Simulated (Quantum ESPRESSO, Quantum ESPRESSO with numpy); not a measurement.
# KCl (Sylvite): Seebeck coefficient, 300 K against p-type doping, fitted and tested on a withheld row

System: KCl (Sylvite), 1 K and 1 Cl in the cell, space group Fm-3m. Cell as run: a = 4.450, b = 4.450, c = 4.450 Å, angles 60.0, 60.0, 60.0°, 2 atoms. From the study “Carriers in KCl (Sylvite)”.

Method: DFT PBEsol, scalar-relativistic, plane waves, PseudoDojo norm-conserving pseudopotentials (Quantum ESPRESSO 7.5). Settings shared by all rows: cutoff 74 Ry. Semilocal functionals usually give gaps that are too small, and light masses that are too light along with them. Without spin–orbit coupling the valence top is threefold; the coupling would split off one band and change the heavy-hole masses.

Mean of the diagonal.

Results; the value marked ? is withheld:

| p-type doping (cm⁻³) | Seebeck coefficient, 300 K (μV/K) |
| --- | --- |
| 1.000e17 | 941.8 |
| 1.000e18 | 743.3 |
| 3.000e18 | 648.7 |
| 1.000e19 | 545.1 |
| 3.000e19 | 450.8 |
| 1.000e20 | ? |
| 3.000e20 | 257.5 |
| 1.000e21 | 166.0 |

Fit the rows given and predict the Seebeck coefficient, 300 K at p-type doping = 1.000e20 cm⁻³.

**Law.** For a non-degenerate semiconductor the Seebeck coefficient moves by (k/e) ln 10 = 198 μV/K for each decade of carriers, a straight line in log10 n. Only rows with |S| over 200 μV/K (a picked bound, near the onset of degeneracy) and past any maximum of |S| are used. In symbols, S = c0 + c1 log10 n, with Seebeck coefficient, 300 K in μV/K.

**Fit.** Least squares on 6 rows: the means are 18.7385 for log10 n and 597.867 for the value; the sums about the means are Sxx = 7.27229 and Sxy = -1432.76. So c1 = Sxy/Sxx = -197.016 and c0 = 597.867 − c1 × 18.7385 = 4289.65.

| p-type doping (cm⁻³) | log10 n | computed | fit | computed − fit |
| --- | --- | --- | --- | --- |
| 1.000e17 | 17 | 941.8 | 940.38 | 1.42 |
| 1.000e18 | 18 | 743.3 | 743.36 | -0.06 |
| 3.000e18 | 18.477 | 648.7 | 649.39 | -0.69 |
| 1.000e19 | 19 | 545.1 | 546.35 | -1.25 |
| 3.000e19 | 19.477 | 450.8 | 452.37 | -1.57 |
| 3.000e20 | 20.477 | 257.5 | 255.35 | 2.15 |

The slope is -197 μV/K a decade, 99 % of the non-degenerate 198.

**Prediction.** At p-type doping = 1.000e20 cm⁻³, log10 n = 20, so the law predicts 349.33 μV/K. The computed value is 348.4 μV/K, 0.93 below the prediction (0.3 % of it). The row lies between fitted rows, so this is an interpolation. The miss is smaller than the rms residual of the fit, 1.36.

Measured cost of this study's runs, whether or not they are used above (Quantum ESPRESSO's pw.x, PBEsol, KCl, 2 atoms, cutoff 74 Ry), all on 4 MPI ranks of AMD EPYC 7R32 (Zen 2), shared host:

| run | k-mesh | dense mesh | runs | wall time |
| --- | --- | --- | --- | --- |
| SCF | 6×6×6 | – | 2 | 5.5 s each |
| states at fixed density | 18×18×18 | 18×18×18 | 1 | 44 s |
| bands at fixed density | – | – | 1 | 22 s |

Each time is that of one step. Some steps read the files of earlier runs, which need not all be listed here.

[Hosts, paths, dates, database ids (printed as entryN), source tags and the programs' standing remarks are cut or masked in the printed files.]
